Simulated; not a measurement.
Records of electronic-structure calculations.

## NiBi: parallel and opposed starts

It takes space group Cmcm (No. 63, orthorhombic). The conventional cell has a = 3.387 Å, b = 9.408 Å, c = 3.759 Å, α = 90.00°, β = 90.00°, γ = 90.00°. Nearest to Ni lie 2 Ni at 2.39 Å and 7 Bi at 2.60 to 2.68 Å. Nearest to Bi lie 7 Ni at 2.60 to 2.68 Å. Farther neighbours are not listed.

```xyz
4
Lattice="1.6937 -4.7039 0.0000 1.6937 4.7039 0.0000 0.0000 0.0000 3.7587" Properties=species:S:1:pos:R:3 pbc="T T T"
Ni    1.6937   -0.7413    0.9397
Ni    1.6937    0.7413    2.8190
Bi    1.6937   -3.3737    0.9397
Bi    1.6937    3.3737    2.8190
```

* method: PBEsol; plane-wave spin-polarised DFT, collinear, PAW, self-consistent single point; PAW set soft_1 (and 1 further level or step)
* program: unnamed code
* settings of one run: cutoff 420 eV, 12×12×10 k-mesh, Fermi-Dirac occupations, smearing width 0.1 eV, search for lower states off, start orbitals atoms, PAW set soft 1
* cost: 2 runs, 74 s in all on 4 threads of Intel Xeon Platinum 8259CL at 2.50GHz (Skylake/Cascade Lake), shared host (the runs of this entry)
* notes: The database entry behind the starting cell lists a pressure of 36.8 GPa. The program’s warnings: seeded moment not kept. Functional: PBEsol. The cell is a database entry; whether it is the phase that this substance takes at low temperature was not checked, so the results belong to this structure alone. The program’s own search for lower states was off in the run that this rests on.
* lowest state found: non-magnetic
* starts that kept a moment: 0 of 2

None of the 2 starts keeps a moment, so these runs find no magnetism at this level; orders in larger cells may still exist. The runs' energies spread over under 0.001 meV an atom.

[Logs and program files are shortened in this print: banners, set-up blocks, solver, clock and traceback lines can be left out without a mark of their own.]

[Logs are printed without paths, hosts, clocks, repeated set-up lines and the standing remarks that a program may print on its own settings, such as how far it seeks lower states.]

[Hosts, paths, dates, database ids (printed as entryN), source tags and the programs' standing remarks are cut or masked in the printed files.]

[Where a cell is said to come from a database of computed structures, the database is the Materials Project.]
